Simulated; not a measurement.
# H_F (+1) in a 64-atom cell of YF3 (Pnma), part 2 of 2

Wanted: the geometry of H_F at charge +1 in YF3 (Pnma), and the states that it brings. We take a cell of 64 host atoms with 1 F taken out and 1 H put in.

Plane-wave PAW DFT, PBEsol; relaxation and single points of a defect supercell at fixed charge in a uniform background.

So far: Set-up; Geometry, PBEsol.

## (2) Geometry, PBEsol (continued)

Level of this step: plane-wave PAW DFT, PBEsol; relaxation of all atoms of a defect supercell at fixed charge in a uniform background.

The steps of the relaxation:

| step | energy less that of the first step (eV) | largest force component (eV/Å) |
| --- | --- | --- |
| 1 | 0.0000 | 2.7050 |
| 2 | -1.5925 | 0.5922 |
| 3 | -1.8199 | 0.3206 |
| 4 | -1.8895 | 0.1536 |
| 5 | -1.9055 | 0.0723 |
| 6 | -1.9240 | 0.0825 |
| 7 | -1.9385 | 0.0509 |
| 8 | -1.9014 | 0.3402 |
| 9 | -1.9425 | 0.0318 |
| 10 | -1.9425 | 0.0299 |
| 11 | -1.9427 | 0.0240 |
| 12 | -1.9428 | 0.0024 |

Relaxation step 8 was tried and not accepted.

The atoms that moved most (Å, from the sites as typed, ahead of the random displacement, the mean shift of all atoms taken out):

| atom | dx | dy | dz | length |
| --- | --- | --- | --- | --- |
| H51 | 0.134 | -0.657 | -0.029 | 0.671 |
| F15 | 0.142 | -0.047 | 0.163 | 0.221 |
| Y5 | 0.106 | 0.018 | -0.172 | 0.203 |
| F31 | 0.124 | 0.059 | 0.133 | 0.191 |
| Y37 | 0.046 | 0.025 | 0.166 | 0.174 |
| Y1 | -0.136 | 0.016 | -0.082 | 0.159 |
| F41 | -0.025 | 0.108 | -0.032 | 0.115 |
| F58 | -0.031 | -0.090 | -0.042 | 0.104 |

The largest force component ends at 0.0024 eV/Å, within the tolerance of 0.02 eV/Å. The energy fell by 1.94 eV, counted from the randomly displaced start.

Neighbours of H51 at the end:

| atom | distance (Å) |
| --- | --- |
| F41 | 2.131 |
| F31 | 2.163 |
| F11 | 2.339 |
| Y37 | 2.518 |
| F61 | 2.583 |
| F63 | 2.597 |
| Y1 | 2.648 |
| Y5 | 2.713 |

## (3) Levels and charges at this geometry

The relaxed structure is kept and the sampling changed to a 2×2×2 shifted mesh. This run also reports how far each state near the gap is spread, and the spin density at the nuclei.

The sampling is now a 2×2×2 shifted mesh.

Input file qp1_M1.point/input.yaml:

```yaml
crystal:
  checkpoint: "../qp1_M1.relax.run"
  host: checkpoint
total_charge: 1
basis:
  ecutwfc: 420
  xc_grid: 2
hamiltonian:
  xc: pbesol
kpoints:
  mp_grid: { grid: [2, 2, 2], shift: [0.5, 0.5, 0.5] }
magnetization:
  spin_polarized: true
  initial_magnetization: 1
  spin_locking: { lock_magnetization: hard }
scf:
  occupations: { method: fermi_dirac, width: 0.01 }
  max_iter: 100
output:
  forces: true
  eigenvalues: true
  charged_corrections:
    epsilon: [2.82, 2.74, 2.68]
    static_epsilon: [10.04, 9.91, 15.72]
    defect_position: [0.363448, 0.386552, 0.544726]
  eigenstates: { localisation: true }
  populations: true
  efg: {}
checkpoint:
  read: "../qp1_M1.relax.run"
  write: "../qp1_M1.point.run"
  compress: false
  write_wavefunctions: false
  write_every: 100000
```

Started as:

```console
$ dft run input.yaml --threads 4 --pin off --max-ram 7536MiB --backend cpu --events-out ev --progress --plain --runs-dir out
```

Numbers of over 12 decimals in the logs are rounded to 6 here.

The program printed:

```text
[...]
crystal.checkpoint: the structure is that of <dir>, a `relax` run, at its step 12: its result, under pbesol at a charge of 1 e; 64 atoms read, 0 with a starting moment; crystal.structure_sha256 for this input is
Y: output.efg is read without spin–orbit coupling, which moves field gradients at and beside such atoms by some per cent and up to a factor of two; PAW files take it under magnetization.noncollinear and magnetization.spin_orbit
[...]
Crystal: 64 atoms, lattice volume = 756.720 Å³
Basis set: ecut = 420 eV, 14795 PW (Γ), exchange–correlation on 128×128×120 points (8 copies of the dense FFT grid, shifted against one another)
Bands: 317, of which v1, the nominal top of the filled ones, is band 253 counted from 1 (252 counted from 0)
Symmetry: 1 space group operations
[...]
k-points: 4 of 8 (time reversal used)
[...]
Starting moments: Σ|m| = 1 μB on 64 of 64 sites; this step starts from the density that it was given
[...]
iter 1 solved again at ethr=3.75e-8 eV; its pass at ethr=3.10e-3 eV (dr2=1.89e-4 eV) is discarded
[...]
SCF iter   4: F=-98494.813336 eV  HF=-98494.813336 eV  |F-HF|=2.91e-11  |Δ(HF+E_count)|=   4.41e-9  Δρ=6.06e-7 (↑6.06e-7 ↓5.45e-7)  dr2=5.58e-9  dr2_m=1.11e-9  M=1.000 μB ∫|m|=1.031 μB  ethr=1.88e-11  ⟨swp⟩=3.0  Hψ=5719  notcnv=0
SCF 1 converged in 4 iterations: F = -98494.813336 eV  dr2 = 5.58e-9
[...]
SCF converged after 4 iterations
Magnetization: 1.0000 μB (253.0000 up, 252.0000 down)
Absolute magnetization: 1.0310 μB (∫|ρ↑−ρ↓|, with the PAW one-centre terms)
[...]
Per-site moments (μB) at R_I (Å): [(0.00404062, 0.918393), (7.904956245875117e-5, 0.937839), (0.000267882, 0.935624), [... 61 left out ...]
Free energy (F): -98494.813336 eV
[...]
Internal energy: -98494.813336 eV  (E = F + TS)
E sigma→0 (E₀):  -98494.813336 eV
Fermi energy:    7.553666 (↑ 9.603004, ↓ 7.189728) eV
[...]
--- Forces (eV/Å), atoms counted from 1 ---
  atom   1  Y     -0.00199563    -0.00119874    -0.00109993
  atom   2  Y     -0.00069516    -0.00031710     0.00078164
  [... 2 atoms left out ...]
  atom   5  Y      0.00020884    -0.00172639    -0.00184559
  [... 5 atoms left out ...]
  atom  11  F     -0.00040746     0.00042448    -0.00060793
  [... 3 atoms left out ...]
  atom  15  F      0.00039042    -0.00128886     0.00112794
  [... 12 atoms left out ...]
  atom  28  F     -0.00106232     0.00119108     0.00004684
  [... 2 atoms left out ...]
  atom  31  F     -0.00034825     0.00012316     0.00165070
  [... 5 atoms left out ...]
  atom  37  Y      0.00190435     0.00049973     0.00184500
  [... 3 atoms left out ...]
  atom  41  F     -0.00119898     0.00202275    -0.00006372
  [... 9 atoms left out ...]
  atom  51  H      0.00024838    -0.00137263    -0.00023222
  [... 6 atoms left out ...]
  atom  58  F     -0.00139106     0.00005653    -0.00025142
  [... 6 atoms left out ...]
  max |Σ_I F_I| component: 1.32e-5 eV/Å
--- PAW observables at the nuclei: V_zz in 10²¹ V/m², potentials from the cell's mean, atoms counted from 1 ---
  atom   1  Y  V_zz =    +9.419797   η = 0.1969   by run symmetry: allowed
            electrostatic potential = -5714.049330 V   contact ρ = 443145.038420 e/Å³   contact ρ_s (e/Å³): all electrons +0.143542, valence +0.144890
  [... 6 lines on atoms farther from the defect left out ...]
  atom   5  Y  V_zz =    +9.748716   η = 0.2579   by run symmetry: allowed
[...]
atom  11  F  V_zz =    -4.472923   η = 0.5173   by run symmetry: allowed
[...]
atom  15  F  V_zz =    -4.678729   η = 0.3355   by run symmetry: allowed
[...]
atom  28  F  V_zz =    -4.611900   η = 0.5352   by run symmetry: allowed
[...]
atom  31  F  V_zz =    -4.269958   η = 0.5654   by run symmetry: allowed
[...]
atom  37  Y  V_zz =    +9.238152   η = 0.1220   by run symmetry: allowed
[...]
atom  41  F  V_zz =    +3.886798   η = 0.7548   by run symmetry: allowed
[...]
atom  51  H  V_zz =    -0.147183   η = 0.9018   by run symmetry: allowed
[...]
atom  58  F  V_zz =    -4.423999   η = 0.9077   by run symmetry: allowed
[...]
F Makov-Payne    = n/a  (the rows are of the electrons' constant alone; dft place-levels tells what screens the charge)
[...]
--- Band table (eV; the first three rows and the last of 8) ---
[...]
[... further k-points left out ...]
--- Löwdin populations: 64 sites ---
  site symbol       q [e]    m [muB]
     0      Y      9.6240     0.0355
     1      Y      9.6070     0.0004
  [... 2 atoms left out ...]
     4      Y      9.6422     0.0166
  [... 5 atoms left out ...]
    10      F      7.4233     0.0227
  [... 3 atoms left out ...]
    14      F      7.4301     0.0089
  [... 12 atoms left out ...]
    27      F      7.4245     0.0049
  [... 2 atoms left out ...]
    30      F      7.4210     0.0503
  [... 5 atoms left out ...]
    36      Y      9.6504     0.0506
  [... 3 atoms left out ...]
    40      F      7.4164     0.0468
  [... 9 atoms left out ...]
    50      H      0.9223     0.7123
  [... 6 atoms left out ...]
    57      F      7.4242     0.0033
  [... 6 atoms left out ...]
  spilling = 0.002682 (of n_electrons = 505.000000)
```

Wall time 2.3 min (4 threads of Arm Neoverse V1, shared host); peak memory 4.7 GiB; 9 min of CPU time.

The column dr2 measures how far the density is from self-consistency, as an energy; F and HF (Harris–Foulkes) agree once it is small.

Under PBEsol at a 2×2×2 shifted mesh the largest force component on this structure is 0.00 eV/Å.

States next to the filling edge at the first k-point, on the run's own zero (eigenstates.tsv). The participation number counts the atoms that a state is spread over, of 64; bands count from 0.

| spin | band | energy (eV) | occupation | participation | largest share on | share |
| --- | --- | --- | --- | --- | --- | --- |
| down | 246 | 5.383 | 1.00 | 26.7 | F14 | 0.11 |
| down | 247 | 5.405 | 1.00 | 25.8 | F46 | 0.07 |
| down | 248 | 5.413 | 1.00 | 29.3 | F53 | 0.06 |
| down | 249 | 5.438 | 1.00 | 28.6 | F49 | 0.08 |
| down | 250 | 5.463 | 1.00 | 29.2 | F53 | 0.08 |
| down | 251 | 5.489 | 1.00 | 16.5 | F54 | 0.15 |
| down | 252 | 8.870 | 0.00 | 2.3 | H51 | 0.65 |
| down | 253 | 13.120 | 0.00 | 5.2 | Y5 | 0.41 |
| down | 254 | 13.354 | 0.00 | 11.8 | Y1 | 0.19 |
| down | 255 | 13.521 | 0.00 | 26.1 | Y3 | 0.11 |
| down | 256 | 13.586 | 0.00 | 25.4 | Y33 | 0.10 |
| up | 247 | 5.401 | 1.00 | 26.5 | F10 | 0.07 |
| up | 248 | 5.410 | 1.00 | 28.1 | F64 | 0.07 |
| up | 249 | 5.434 | 1.00 | 29.5 | F53 | 0.08 |
| up | 250 | 5.461 | 1.00 | 28.3 | F53 | 0.08 |
| up | 251 | 5.485 | 1.00 | 15.4 | F54 | 0.17 |
| up | 252 | 6.236 | 1.00 | 3.3 | H51 | 0.52 |
| up | 253 | 12.971 | 0.00 | 6.0 | Y5 | 0.36 |
| up | 254 | 13.193 | 0.00 | 9.6 | Y1 | 0.23 |
| up | 255 | 13.411 | 0.00 | 14.7 | Y37 | 0.20 |
| up | 256 | 13.542 | 0.00 | 25.2 | Y3 | 0.10 |
| up | 257 | 13.592 | 0.00 | 20.2 | Y4 | 0.16 |

Under PBEsol at the first k-point of a 2×2×2 shifted mesh, the highest filled state is spin up, spread over 3 of 64 atoms, and the lowest empty one, 2.63 eV above it, is spin down, spread over 2 of 64 atoms.

Löwdin populations of the atoms near the centre, and their excess over far atoms of the same element, which can also hold differences between inequivalent host sites (the log counts sites from 0):

| atom | distance from the centre (Å) | electrons | excess |
| --- | --- | --- | --- |
| H51 | 0.67 | 0.922 | - |
| F15 | 2.37 | 7.430 | 0.008 |
| F31 | 2.39 | 7.421 | -0.002 |
| Y1 | 2.44 | 9.624 | 0.014 |
| Y37 | 2.45 | 9.650 | 0.040 |
| F41 | 2.65 | 7.416 | -0.006 |
| F58 | 2.65 | 7.424 | 0.002 |
| Y5 | 2.70 | 9.642 | 0.032 |

The largest moments in the atoms' spheres: H51 0.60, F31 0.05, F41 0.05, F11 0.02, F63 0.01, F15 0.01 μB.

Contact couplings A = (2/3) μ0 ge μB gN μN ρs / (2S h), for each element's most abundant magnetic isotope:

| atom | isotope | distance from the centre (Å) | contact spin density (e/Å³) | A (MHz) |
| --- | --- | --- | --- | --- |
| H51 | 1H | 0.67 | 1.87 | 1239.7 |
| F31 | 19F | 2.39 | 0.255 | 158.7 |
| F41 | 19F | 2.65 | 0.218 | 136.2 |
| F11 | 19F | 2.70 | 0.109 | 67.9 |
| F63 | 19F | 2.75 | 0.0418 | 26.1 |
| F61 | 19F | 2.91 | 0.0352 | 21.9 |
| F15 | 19F | 2.37 | 0.0339 | 21.2 |
| F28 | 19F | 2.71 | 0.0145 | 9.1 |
| Y37 | 89Y | 2.45 | 0.269 | -8.8 |
| F19 | 19F | 4.32 | 0.00873 | 5.4 |

From the caveats of place-levels on the PBEsol run of this state at a 2×2×2 shifted mesh, each cut to its opening words:

- charge +1 (1 μB): its displacements don't fall off away from the defect: farther atoms stand 0.039 Å off the host's places
- charge +1 (1 μB): flagged: stability check not made

## (4) Results

```
charge                                                                 : +1
total moment                                                           : 1.00 μB, locked in the input
energy gained in the first finished relaxation of this state as set up : 1.94 eV, from the randomly displaced start
largest displacement from the ideal sites                              : 0.67 Å
neighbours of H51                                                      : F 2.13, F 2.16, F 2.34, Y 2.52, F 2.58, F 2.60, Y 2.65 Å
correction by place-levels, image charge and alignment (PBEsol)        : 0.06 eV
move of H51 off its site                                               : 0.67 Å
highest filled state at the first k-point                              : spin up, spread over 3 of 64 atoms
lowest empty state at the first k-point                                : 2.63 eV above it, spin down, spread over 2 of 64 atoms
largest moment in an atom's sphere                                     : 0.60 μB on H51
largest contact hyperfine coupling                                     : 1240 MHz (1H, H51)
```

At charge +1 the cell relaxes by 1.94 eV from its start (a figure that depends in part on that start) in its first finished relaxation; after the last one (PBEsol) atoms stand up to 0.67 Å from the ideal sites; at the first k-point the highest filled state is spread over 3 of 64 atoms and the lowest empty one lies 2.63 eV above it. place-levels (PBEsol) holds charge +1 at 1 μB, and puts (+1/0) at 2.04 eV above the valence top, with a gap of 7.89 eV. The energy fell by 1.943 eV from the randomly displaced start; against the sites as typed, H51 ends farthest off, by 0.67 Å, once the mean shift is taken out. H51 ends 0.67 Å from where it was put, so the defect's name tells the start alone. Against a neutral run at the same places, place-levels reads the difference in charge as narrow (0.83 Å where it is widest against the cell, wide from 1.51 Å); the carrier so read can be that of either run. Limits: the images are only 8.7 Å apart; PBEsol makes the gap too small and tends to spread out bound carriers.

[Logs are printed without paths, hosts, clocks, repeated set-up lines and the standing remarks that a program may print on its own settings, such as how far it seeks lower states.]

[Hosts, paths, dates, database ids (printed as entryN), source tags and the programs' standing remarks are cut or masked in the printed files.]

[A defect's name tells the site on which it was built; relaxed atoms can leave that site.]

[For some hosts the program warned that the k-mesh of the response run may be too coarse for force constants and the static dielectric constant; such warnings are not shown here.]
